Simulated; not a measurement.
# MnSe (Fm-3m): cost and accuracy of phonon frequencies

Aim: how much do the phonons of MnSe (Fm-3m) hang on the functional and the potentials, and what does each cost?

Calculated with an electronic-structure code; DFT PBEsol, scalar-relativistic, plane waves, PAW, in the first sound run; inputs show where later runs differ.

This is a report of a sequence of runs, with most program output left out.

The database entry behind the starting cell differs from later determinations by our own check (about 0.4 % short), so it need not match the best structure at ambient conditions.

### 1. Starting point

The structure is cubic, space group Fm-3m (No. 225). Conventional cell: a = 5.440 Å, b = 5.440 Å, c = 5.440 Å, α = 90.00°, β = 90.00°, γ = 90.00°. Nearest to Mn lie 6 Se at 2.72 Å. Se has 6 Mn at 2.72 Å nearest. Farther neighbours and most contacts between anions are not listed.

### 2. A magnetic order at the starting cell, 2 atoms

Phonons depend on the magnetic state, so simple orders are compared first, at the starting cell. This run starts ferromagnetic.

input.yaml

```yaml
crystal:
  lattice:
    - [0.0, 2.72, 2.72]
    - [2.72, 0.0, 2.72]
    - [2.72, 2.72, 0.0]
  atoms:
    - { symbol: Mn, position: [0.0, 0.0, 0.0], spin: 4.0 }
    - { symbol: Se, position: [0.5, 0.5, 0.5] }
kpoints:
  mp_grid: { grid: [10, 10, 10] }
hamiltonian:
  xc: pbesol
scf:
  occupations: { method: gaussian, width: 0.05 }
  max_iter: 100
output:
  forces: true
  stress: true
  eigenvalues: true
  populations: true
magnetization:
  spin_polarized: true
```

Command:

```bash
$ dft run input.yaml --threads 8 --pin off --max-ram 14336MiB --backend cpu --events-out ev --progress --plain --runs-dir out
```

It took 1.3 s on 8 threads of Arm Neoverse V2, shared host; peak memory 0.4 GiB; 7.3 s of CPU time.

This step gave:

- magnetization: 4.732 μB
- absolute magnetization: 4.732 μB
- site moments: 4.268, 0.1180 μB
- pressure: -4.937 GPa
- volume per atom: 20.12 Å³
- gap on the k-mesh: 0 eV

The cell carries a net spin moment of 4.73 μB and an absolute one of 4.73 μB.

### 3. A magnetic order at the starting cell, 4 atoms

Phonons depend on the magnetic state, so simple orders are compared first, at the starting cell. This run starts antiferromagnetic, q = (0.5, 0.5, 0.5).

System of this step: MnSe (Fm-3m). The structure is cubic, space group Fm-3m (No. 225). The conventional cell has a = 5.440 Å, b = 5.440 Å, c = 5.440 Å, α = 90.00°, β = 90.00°, γ = 90.00°. Mn has 6 Se at 2.72 Å nearest. Nearest to Se lie 6 Mn at 2.72 Å. Farther neighbours and most contacts between anions are not listed.

input.yaml, the sections that differ from step 2:

```yaml
crystal:
  lattice:
    - [2.72, 0.0, -2.72]
    - [2.72, -2.72, 0.0]
    - [-2.72, -2.72, -5.44]
  atoms:
    - { symbol: Mn, position: [0.0, 0.5, 0.5], spin: -4.0 }
    - { symbol: Mn, position: [0.0, 0.0, 0.0], spin: 4.0 }
    - { symbol: Se, position: [0.5, 0.25, 0.75] }
    - { symbol: Se, position: [0.5, 0.75, 0.25] }
# kpoints, hamiltonian, scf, output, magnetization: as in step 2
```

Run time: 8.7 s. Hardware: 8 threads; peak memory 0.9 GiB.

At this level the gap is 0.58 eV on the k-mesh of the self-consistent run, which can miss the band edges. The cell carries a net spin moment of 0.00 μB and an absolute one of 8.89 μB, so the moments cancel.

### 4. A magnetic order at the starting cell, 4 atoms (run 2)

Phonons depend on the magnetic state, so simple orders are compared first, at the starting cell. This run starts antiferromagnetic, q = (0.5, 0.5, 0).

input.yaml, the sections that differ from step 3:

```yaml
crystal:
  lattice:
    - [2.72, -2.72, 0.0]
    - [-2.72, -2.72, 0.0]
    - [0.0, 0.0, -5.44]
  atoms:
    - { symbol: Mn, position: [0.5, 0.5, 0.5], spin: -4.0 }
    - { symbol: Mn, position: [0.0, 0.0, 0.0], spin: 4.0 }
    - { symbol: Se, position: [0.5, 0.5, 0.0] }
    - { symbol: Se, position: [0.0, 0.0, 0.5] }
kpoints:
  mp_grid: { grid: [8, 8, 6] }
# hamiltonian, scf, output, magnetization: as in step 3
```

Elapsed: 4.4 s, on 8 threads; peak memory 0.7 GiB.

The cell carries a net spin moment of 0.00 μB and an absolute one of 9.12 μB, so the moments cancel.

### 5. Comparing the runs

Times are for 8 threads of Arm Neoverse V2, shared host. The series side by side:

| no. | k-mesh | magnetization (μB) | absolute magnetization (μB) | pressure (GPa) | gap on the k-mesh (eV) | time | memory (GiB) |
| --- | --- | --- | --- | --- | --- | --- | --- |
| 1 | 10×10×10 | 4.732 | 4.732 | -4.937 | 0 | 1.3 s | 0.40 |
| 2 | 10×10×10 | 0 | 8.886 | -5.181 | 0.5830 | 8.7 s | 0.90 |
| 3 | 8×8×6 | 1.20e-6 | 9.125 | -5.264 | 0 | 4.4 s | 0.70 |

### 6. The orders compared

An antiferromagnetic start is carried into the relaxation if it ends more than 3 meV per atom below the ferromagnetic start.

Numbers from this step:

| Property | Result |
| --- | --- |
| start carried on | antiferromagnetic, q = (0.5, 0.5, 0.5) |

Orders, by row:

| starting order | atoms | energy from the first start (meV/atom) | largest moment (μB) | gap on mesh (eV) | net moment of the cell (μB) | order kept |
| --- | --- | --- | --- | --- | --- | --- |
| ferromagnetic | 2 | 0 | 4.27 | 0 | 4.73 | yes |
| antiferromagnetic, q = (0.5, 0.5, 0.5) | 4 | -54.5 | 4.19 | 0.58 | 0 | yes |
| antiferromagnetic, q = (0.5, 0.5, 0) | 4 | -11.2 | 4.23 | 0 | 0 | yes |

The start carried on is the antiferromagnetic, q = (0.5, 0.5, 0.5) one.

### 7. Relaxation

Harmonic phonons are second derivatives at a point where the forces vanish, and they are wanted at zero stress, so atoms and cell are relaxed first.

input.yaml, the sections that differ from step 4:

```yaml
crystal:
  lattice:
    - [2.72, 0.0, -2.72]
    - [2.72, -2.72, 0.0]
    - [-2.72, -2.72, -5.44]
  atoms:
    - { symbol: Mn, position: [0.0, 0.5, 0.5], spin: -4.61 }
    - { symbol: Mn, position: [0.0, 0.0, 0.0], spin: 4.61 }
    - { symbol: Se, position: [0.5, 0.25, 0.75] }
    - { symbol: Se, position: [0.5, 0.75, 0.25] }
kpoints:
  mp_grid: { grid: [12, 12, 12] }
scf:
  occupations: { method: gaussian, width: 0.02 }
relax:
  adjacent_minimum: "off"
  f_tol: 0.005
  max_steps: 80
  cell: { stress_tol: 0.05 }
# hamiltonian, output, magnetization: as in step 4
```

Run time: 49 s. Hardware: 8 threads; peak memory 1.2 GiB; 6.3 min of CPU time.

Relaxation path:

| step | energy less that of the first step (eV) | largest force component (eV/Å) | pressure (GPa) | volume (Å³) |
| --- | --- | --- | --- | --- |
| 1 | 0.0000 | 0.0000 | -5.18 | 80.49 |
| 2 | -0.1022 | 0.0000 | 1.71 | 72.59 |
| 3 | -0.1102 | 0.0000 | -0.20 | 74.40 |
| 4 | -0.1103 | 0.0000 | -0.01 | 74.21 |
| 5* | -0.1089 | 0.0000 | 0.00 | 74.21 |

Relaxation steps marked * repeat the geometry before them on a plane-wave basis chosen anew for their cell, so energy and pressure can jump there.

The run keeps the 12 symmetry operations that it works with, so distortions that break them were not tested.

| cell as run | before | after | change |
| --- | --- | --- | --- |
| a (Å) | 3.847 | 3.749 | -2.5 % |
| b (Å) | 3.847 | 3.749 | -2.5 % |
| c (Å) | 6.663 | 6.468 | -2.9 % |
| β (°) | 73.22 | 73.15 | -0.1 % |
| volume (Å³/atom) | 20.12 | 18.55 | -7.8 % |

The relaxed structure:

```xyz
4
Lattice="2.6513 0.0000 -2.6513 2.6513 -2.6513 0.0000 -2.6352 -2.6352 -5.2865" Properties=species:S:1:pos:R:3 pbc="T T T"
Mn    0.0080   -2.6432   -2.6432
Mn    0.0000    0.0000    0.0000
Se    0.0121   -2.6392   -5.2905
Se    2.6553   -2.6472   -2.6472
```

Numbers from this step:

```yaml
absolute_magnetization: 8.653 μB
site_moments: -4.058, 4.058, 3.51e-9, 3.51e-9 μB
pressure: -6.52e-4 GPa
gap_on_the_k_mesh: 0.3120 eV
volume_per_atom: 18.55 Å³
gap_by_spin: 0.3120, 0.3120 eV
direct_gap_on_mesh: 0.6828 eV
```

In this step the volume went from 20.12 to 18.55 Å³/atom.

### 8. Relaxing to small forces for the phonons

Phonons need a cell at rest on their own settings, so the relaxation is repeated with tight tolerances on forces and stress, using the mesh and the filling of the phonon run that follows.

input.yaml, the sections that differ from step 7:

```yaml
crystal:
  lattice:
    - [2.6512695772, 0.0, -2.6512695772]
    - [2.6512695772, -2.6512695772, 0.0]
    - [-2.6351867383, -2.6351867383, -5.2864563155]
  atoms:
    - { symbol: Mn, position: [0.0, 0.5, 0.5], spin: -4.46 }
    - { symbol: Mn, position: [0.0, 0.0, 0.0], spin: 4.46 }
    - { symbol: Se, position: [0.5000000003, 0.2499999998, 0.7499999995] }
    - { symbol: Se, position: [0.4999999997, 0.7500000002, 0.2500000005] }
relax:
  adjacent_minimum: "off"
  f_tol: 0.001
  max_steps: 60
  cell: { stress_tol: 0.01 }
# kpoints, hamiltonian, scf, output, magnetization: as in step 7
```

Run time: 23 s. Hardware: 8 threads; peak memory 1.2 GiB; 2.7 min of CPU time.

Little changed from the start: no atom moved by 0.005 Å and no cell edge by 0.1 %.

This step gave:

```yaml
site_moments: -4.058, 4.058, 2.01e-9, 2.01e-9 μB
pressure: -6.53e-4 GPa
```

The forces vanish by symmetry and the pressure is -0.001 GPa, within the tolerances set. The cell now holds 18.55 Å³/atom. Within 0.01 Å the structure now has space group R-3m, not the Fm-3m of the start.

### 9. Phonons at this level, level PBEsol, PAW

Phonons at the base level, against which the other rungs are read.

Edit input.yaml of step 8 so:

```diff
@@ -17,4 +17,2 @@
 output:
-  forces: true
-  stress: true
   eigenvalues: true
@@ -23,6 +21,5 @@
   spin_polarized: true
-relax:
-  adjacent_minimum: "off"
-  f_tol: 0.001
-  max_steps: 60
-  cell: { stress_tol: 0.01 }
+phonons:
+  method: dfpt
+  dielectric: true
+  rigid_motions: translations
```

Wall time 8.5 min (8 threads); peak memory 8.4 GiB; 65 min of CPU time.

This step gave:

* site moments: -4.058, 4.058, -1.24e-8, -1.24e-8 μB
* sum-rule residual before enforcement: 3.00e-4 eV/Å²
* miss of the charge sum rule: 0.01025 e
* estimated error of the dielectric tensor: 0.3901
* estimated error of the Born charges: 0.06991 e
* highest optical mode at the zone centre (no LO-TO term): 174.8 cm⁻¹
* lowest optical zone-centre mode: 95.58 cm⁻¹
* mean high-frequency dielectric constant: 18.10
* largest Born charge (third of the trace): 2.963 e
* mean static dielectric constant: 44.60
* top of the zone-centre spectrum with the field: 198.1 cm⁻¹

Without the LO-TO term. Patterns of degenerate modes are one choice out of their space. Modes at Γ, with each element's share of the kinetic energy:

| mode | frequency (cm⁻¹) | Mn % | Se % |
| --- | --- | --- | --- |
| 1 | 0.0 | 41 | 59 |
| 2 | 0.0 | 41 | 59 |
| 3 | 0.0 | 41 | 59 |
| 4 | 95.6 | 0 | 100 |
| 5 | 95.6 | 0 | 100 |
| 6 | 102.1 | 100 | 0 |
| 7 | 102.1 | 100 | 0 |
| 8 | 111.6 | 59 | 41 |
| 9 | 111.6 | 59 | 41 |
| 10 | 164.9 | 100 | 0 |
| 11 | 170.8 | 59 | 41 |
| 12 | 174.8 | 0 | 100 |

Displacements in mode 5 (95.6 cm⁻¹), the largest set to 1:
```
Mn1  0.00  0.00  0.00
Mn2  0.00  0.00  0.00
Se3 -1.00  0.62  0.38
Se4  1.00 -0.62 -0.38
```

Displacements in mode 11 (170.8 cm⁻¹), the largest set to 1:
```
Mn1  1.00  1.00  1.00
Mn2  1.00  1.00  1.00
Se3 -0.70 -0.70 -0.70
Se4 -0.70 -0.70 -0.70
```

Optical modes at the zone centre, without and with the macroscopic field of the longitudinal modes; each column is sorted by frequency, so a row need not hold one and the same mode. Modes with and without the field, by row:

| rank among optical modes | no field (cm⁻¹) | q along (1, 0, 0) (cm⁻¹) |
| --- | --- | --- |
| 1 | 95.6 | 95.6 |
| 2 | 95.6 | 95.6 |
| 3 | 102.1 | 102.1 |
| 4 | 102.1 | 102.1 |
| 5 | 111.6 | 111.6 |
| 6 | 111.6 | 151 |
| 7 | 164.9 | 164.9 |
| 8 | 170.8 | 174.8 |
| 9 | 174.8 | 198.1 |

High-frequency dielectric tensor, which the program warns is not settled by the k meshes in reach. Tensor:

|  | x | y | z |
| --- | --- | --- | --- |
| x | 18.1 | -1.091 | -1.091 |
| y | -1.091 | 18.1 | -1.091 |
| z | -1.091 | -1.091 | 18.1 |

Born charge (rows field, columns displacement) (e), principal values of the symmetric part by kind of site:

| atom | atoms with these values | low | middle | high | mean |
| --- | --- | --- | --- | --- | --- |
| Mn1 | 2 | 2.25 | 3.32 | 3.32 | 2.96 |
| Se3 | 2 | -3.32 | -3.32 | -2.25 | -2.96 |

In full for Se3:

```
-2.96  0.35  0.35
 0.35 -2.96  0.35
 0.35  0.35 -2.96
```

Transverse modes. Infrared lines, with heights relative to the strongest:

| position (cm⁻¹) | relative intensity |
| --- | --- |
| 96 | 0.0 |
| 102 | 0.0 |
| 112 | 100 |
| 165 | 0.0 |
| 171 | 23 |
| 175 | 0.0 |

Acoustic zeros apart, the lowest mode solved is real, 95.6 cm⁻¹.

The log warns of the k mesh: “the force constants stand on the 12×12×12 k-mesh, whose period is 10.99 times the interband length at k = (0.0000, 0.0000, -0.5000) (spin ↑), direct gap 0.683 eV, under 14: take them and everything formed from them as unconverged”.

### 10. Relaxation at the next level, U eff Mn: 3.9 eV, level PBEsol+U, PAW

A Hubbard U localises the open shell, which can open a gap and change the screening of the modes. The cell is relaxed at this level first, starting from the base cell; the level goes from PBEsol, PAW to PBEsol+U, PAW.

This step: DFT PBEsol+U, scalar-relativistic, plane waves, PAW.

input.yaml, the sections that differ from step 9:

```yaml
hamiltonian:
  xc: pbesol
  hubbard: { sites: [{ species: Mn, l: d, u_eff: 3.9 }] }
output:
  forces: true
  stress: true
  eigenvalues: true
  populations: true
  write_density: true
  write_potential: true
  elf: true
  volumetric_format: npy
relax:
  adjacent_minimum: "off"
  f_tol: 0.001
  max_steps: 60
  cell: { stress_tol: 0.01 }
# crystal, kpoints, scf, magnetization: as in step 9
# phonons: removed
```

It took 51 s on 8 threads; peak memory 1.5 GiB; 6.4 min of CPU time.

The steps of the relaxation:

| step | energy less that of the first step (eV) | largest force component (eV/Å) | pressure (GPa) | volume (Å³) |
| --- | --- | --- | --- | --- |
| 1 | 0.0000 | 0.0000 | 6.97 | 74.21 |
| 2 | -0.1254 | 0.0000 | -0.93 | 81.75 |
| 3 | -0.1289 | 0.0000 | -0.12 | 80.78 |
| 4 | -0.1289 | 0.0000 | 0.00 | 80.65 |
| 5* | -0.1303 | 0.0000 | -0.01 | 80.65 |

Relaxation steps marked * repeat the geometry before them on a plane-wave basis chosen anew for their cell, so energy and pressure can jump there.

The run keeps the 12 symmetry operations that it works with, so distortions that break them were not tested.

| conventional cell, symmetrised | before | after | change |
| --- | --- | --- | --- |
| a (Å) | 3.749 | 3.856 | +2.8 % |
| b (Å) | 3.749 | 3.856 | +2.8 % |
| c (Å) | 9.142 | 9.397 | +2.8 % |
| volume (Å³/atom) | 18.55 | 20.16 | +8.7 % |

Numbers from this step:

- absolute magnetization: 9.460 μB
- site moments: -4.462, 4.462, 1.06e-8, 1.06e-8 μB
- pressure: -0.005407 GPa
- gap on the k-mesh: 1.376 eV
- volume per atom: 20.16 Å³
- gap by spin: 1.376, 1.376 eV
- direct gap on mesh: 2.018 eV

Spin density in the bc plane at fractional x = 0.500, with atoms of Se within 0.2 Å of it.

Ten even steps from '0' (-1.23 × 1e-2 e/Å³) to '9' (1.23 × 1e-2 e/Å³), each cell a mean:
```
44444445678875
43333334689975
32344323589975
33566433578864
34555543466654
44544544455554
55444455543345
66423466432235
67544676420024
67766765310024
55656654310123
44434444432234
43211245555555
53100245666666
64100246765567
64211356643356
65333456544445
55444455545545
44566544455554
35677643357653
35799753245532
46899753223323
56898764434334
55677655556555
```
Columns run along b (3.9 Å), rows up along c (6.6 Å). Atoms in or near the plane, at fractional coordinates: Se at (0.25, 0.75), Se at (0.75, 0.25).

Valence density in the bc plane at fractional x = 0.500, with atoms of Se within 0.2 Å of it. It is the smooth field of the valence electrons, not physical close to the nuclei.

Values in e/Å³, 24 rows by 14 columns, each cell a mean:
```
 0  0  0  0  0  0  0  0  0  0  0  0  0  0
 0  0  0  0  0  0  0  0  0  0  0  0  0  0
 0  0  1  1  1  1  0  0  0  0  0  0  0  0
 0  1  2  4  3  1  1  0  0  0  0  0  0  0
 1  2  7 16 14  4  1  0  0  0  0  0  0  0
 1  2 14 35 30  8  2  1  0  0  0  0  0  0
 1  2 10 24 21  6  1  0  0  0  0  0  0  0
 1  1  3  5  5  2  1  0  0  0  0  0  0  0
 0  1  1  1  1  1  0  0  0  0  0  0  0  0
 0  0  0  0  0  0  0  0  0  0  0  0  0  0
 0  0  0  0  0  0  0  0  0  0  0  0  0  0
 0  0  0  0  0  0  0  0  0  0  0  0  0  0
 0  0  0  0  0  0  0  0  0  0  0  0  0  0
 0  0  0  0  0  0  0  0  0  0  0  0  0  0
 0  0  0  0  0  0  0  0  0  1  1  1  1  0
 0  0  0  0  0  0  0  0  1  2  4  3  1  1
 0  0  0  0  0  0  0  1  2  7 16 14  4  1
 1  0  0  0  0  0  0  1  2 14 35 30  8  2
 0  0  0  0  0  0  0  1  2 10 24 21  6  1
 0  0  0  0  0  0  0  1  1  3  5  5  2  1
 0  0  0  0  0  0  0  0  1  1  1  1  1  0
 0  0  0  0  0  0  0  0  0  0  0  0  0  0
 0  0  0  0  0  0  0  0  0  0  0  0  0  0
 0  0  0  0  0  0  0  0  0  0  0  0  0  0
```
Columns run along b (3.9 Å), rows up along c (6.6 Å). Atoms in or near the plane, at fractional coordinates: Se at (0.25, 0.75), Se at (0.75, 0.25).

ELF in the bc plane at fractional x = 0.500, with atoms of Se within 0.2 Å of it. It is the smooth field of the valence electrons, not physical close to the nuclei.

Values, 24 rows by 14 columns, each cell a mean:
```
0.21 0.33 0.45 0.51 0.50 0.41 0.30 0.17 0.12 0.11 0.11 0.11 0.11 0.13
0.43 0.58 0.68 0.71 0.71 0.66 0.55 0.35 0.19 0.11 0.09 0.09 0.13 0.22
0.65 0.74 0.77 0.78 0.78 0.76 0.72 0.58 0.36 0.16 0.09 0.11 0.21 0.41
0.74 0.78 0.74 0.68 0.69 0.76 0.78 0.70 0.51 0.23 0.11 0.13 0.32 0.57
0.77 0.76 0.56 0.36 0.40 0.64 0.77 0.74 0.60 0.29 0.13 0.16 0.40 0.65
0.78 0.72 0.39 0.13 0.18 0.52 0.75 0.76 0.63 0.32 0.14 0.17 0.43 0.68
0.77 0.74 0.48 0.24 0.29 0.59 0.76 0.75 0.62 0.31 0.14 0.16 0.41 0.66
0.75 0.78 0.71 0.61 0.63 0.74 0.78 0.72 0.54 0.25 0.12 0.14 0.34 0.60
0.69 0.76 0.78 0.77 0.78 0.78 0.75 0.63 0.41 0.18 0.10 0.11 0.24 0.47
0.51 0.65 0.72 0.75 0.74 0.71 0.63 0.43 0.24 0.12 0.09 0.09 0.15 0.28
0.25 0.39 0.51 0.57 0.56 0.48 0.36 0.20 0.13 0.10 0.10 0.10 0.11 0.14
0.13 0.18 0.25 0.29 0.28 0.22 0.16 0.13 0.13 0.17 0.20 0.19 0.15 0.13
0.17 0.12 0.11 0.11 0.11 0.11 0.13 0.21 0.33 0.45 0.51 0.50 0.41 0.30
0.35 0.19 0.11 0.09 0.09 0.13 0.22 0.43 0.58 0.68 0.71 0.71 0.66 0.55
0.58 0.36 0.16 0.09 0.11 0.21 0.41 0.65 0.74 0.77 0.78 0.78 0.76 0.72
0.70 0.51 0.23 0.11 0.13 0.32 0.57 0.74 0.78 0.74 0.68 0.69 0.76 0.78
0.74 0.60 0.29 0.13 0.16 0.40 0.65 0.77 0.76 0.56 0.36 0.40 0.64 0.77
0.76 0.63 0.32 0.14 0.17 0.43 0.68 0.78 0.72 0.39 0.13 0.18 0.52 0.75
0.75 0.62 0.31 0.14 0.16 0.41 0.66 0.77 0.74 0.48 0.24 0.29 0.59 0.76
0.72 0.54 0.25 0.12 0.14 0.34 0.60 0.75 0.78 0.71 0.61 0.63 0.74 0.78
0.63 0.41 0.18 0.10 0.11 0.24 0.47 0.69 0.76 0.78 0.77 0.78 0.78 0.75
0.43 0.24 0.12 0.09 0.09 0.15 0.28 0.51 0.65 0.72 0.75 0.74 0.71 0.63
0.20 0.13 0.10 0.10 0.10 0.11 0.14 0.25 0.39 0.51 0.57 0.56 0.48 0.36
0.13 0.13 0.17 0.20 0.19 0.15 0.13 0.13 0.18 0.25 0.29 0.28 0.22 0.16
```
Columns run along b (3.9 Å), rows up along c (6.6 Å). Atoms in or near the plane, at fractional coordinates: Se at (0.25, 0.75), Se at (0.75, 0.25).

The volume is 20.16 Å³/atom, +8.7 % against the base level.

### 11. Phonons at this level, level PBEsol+U, PAW, U eff Mn: 3.9 eV

Phonons at this level's own cell.

input.yaml

```yaml
crystal:
  lattice:
    - [2.726262391, 0.0, -2.726262391]
    - [2.726262391, -2.726262391, 0.0]
    - [-2.7080511744, -2.7080511744, -5.4343135654]
  atoms:
    - { symbol: Mn, position: [0.0, 0.5, 0.5], spin: -4.91 }
    - { symbol: Mn, position: [0.0, 0.0, 0.0], spin: 4.91 }
    - { symbol: Se, position: [0.5000000006, 0.2499999997, 0.7499999991] }
    - { symbol: Se, position: [0.4999999994, 0.7500000003, 0.2500000009] }
kpoints:
  mp_grid: { grid: [12, 12, 12] }
hamiltonian:
  xc: pbesol
  hubbard: { sites: [{ species: Mn, l: d, u_eff: 3.9 }] }
scf:
  occupations: { method: gaussian, width: 0.02 }
  convergence: { dr2_threshold: 1.0e-10 }
output:
  eigenvalues: true
  populations: true
magnetization:
  spin_polarized: true
phonons:
  method: dfpt
  dielectric: true
  rigid_motions: translations
  raman: true
```

The job ended after 0.02 s (8 threads; peak memory 0.032 GiB).

The input was rejected at the start.

The program's message: “Error: dielectric.raman / phonons.raman: true with hamiltonian.hubbard — the second order of the response to a field, which gives the Raman tensors, holds no Hubbard term; remove raman, or drop the hu …”

### 12. Phonons at this level, level PBEsol+U, PAW, U eff Mn: 3.9 eV (run 2)

Edit input.yaml of step 11 so:

```diff
@@ -27,2 +27 @@
   rigid_motions: translations
-  raman: true
```

It took 14 min on 8 threads; peak memory 11 GiB.

The highest optical mode at the zone centre (no LO-TO term) is 201.4 cm⁻¹, +26.6 cm⁻¹ against the base run, at a volume +8.7 % from the base. Acoustic zeros apart, the lowest mode solved is real, 92.3 cm⁻¹.

(Part 1 of 2 ends here.)

[Logs are printed without paths, hosts, clocks, repeated set-up lines and the standing remarks that a program may print on its own settings, such as how far it seeks lower states.]

[Hosts, paths, dates, database ids (printed as entryN), source tags and the programs' standing remarks are cut or masked in the printed files.]
